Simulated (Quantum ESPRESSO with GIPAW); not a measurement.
# Polymorphs of SiO2 and their 29Si parameters

All values are calculated: GIPAW with PBEsol, plane-wave PAW files from pslibrary 1.0.0 recipes, without spin-orbit coupling (Quantum ESPRESSO with GIPAW, a patched development version). To turn shieldings into shifts, lines fitted to measured solids are used. 29Si: δ = (321.8 − σ) / 0.962, zero at TMS, fitted to 5 measured values, from Li2Si2O5, LiAlSi2O6 and SiO2, with a scatter of 0.81 ppm r.m.s., on σ without the shape term. Kinds of site that fitted badly were split off after the misses were seen, so the scatter is that of the points kept. Spans are on the shift scale, from tensors without the shape term.

The cells are database entries; some may be high-pressure or high-temperature forms.

2 structures of SiO2 from crystal databases, some of which may be hypothetical or stable only far from ambient conditions:

```
form            space group  atoms in the primitive cell     its edges (Å)       geometry            Si sites
   A  P4_2/mnm (Stishovite)                            6  4.18, 4.18, 2.67  atoms relaxed      SiO6 (2 atoms)
   B        P3_121 (Quartz)                            9  4.92, 4.92, 5.41  atoms relaxed  SiO4, Q4 (3 atoms)
```

One of them gives these 29Si lines:

```
δ_iso (ppm)  relative area  span (ppm)
     -107.6              1         7.4
```

Simulated spectrum, 29Si MAS at 30 kHz, 9.4 T (79.6 MHz), lines broadened by 0.8 ppm; rigid lattice, with dipolar and J couplings left out: a single narrow line at -107.6 ppm.

Q: Which of the structures gives this set of lines?

Form B (P3_121). The calculated lines of all forms:

```
form  δ_iso (ppm)  relative area  span (ppm)
   A       -190.7              1        22.7
   B       -107.6              1         7.4
```

What tells it apart: from A, the position, 83.1 ppm apart in the mean, several times the scatter of the reference line.

Measured cost of this study's runs, whether or not they are used above (PBEsol, SiO2, cutoff 55 Ry), on shared hosts:

| program | run | atoms | k-mesh | hardware | wall time |
| --- | --- | --- | --- | --- | --- |
| Quantum ESPRESSO's pw.x | SCF | 9 | 5×5×4 | 8 MPI ranks of Arm Neoverse V2 | 45 s |
| Quantum ESPRESSO's gipaw.x | NMR shieldings | 9 | 5×5×4 | 8 MPI ranks of Arm Neoverse V2 | 3.2 min |
| Quantum ESPRESSO's pw.x | SCF | 6 | 5×5×7 | 4 MPI ranks of Arm Neoverse V1 | 32 s |
| Quantum ESPRESSO's gipaw.x | NMR shieldings | 6 | 5×5×7 | 4 MPI ranks of Arm Neoverse V1 | 2 min |

Each time is that of one step. Some steps read the files of earlier runs, which need not all be listed here.

[Logs are printed without paths, hosts, clocks, repeated set-up lines and the standing remarks that a program may print on its own settings, such as how far it seeks lower states.]

[Hosts, paths, dates, database ids (printed as entryN), source tags and the programs' standing remarks are cut or masked in the printed files.]

[This study's Quantum ESPRESSO runs used a patched development version (8.0dev).]
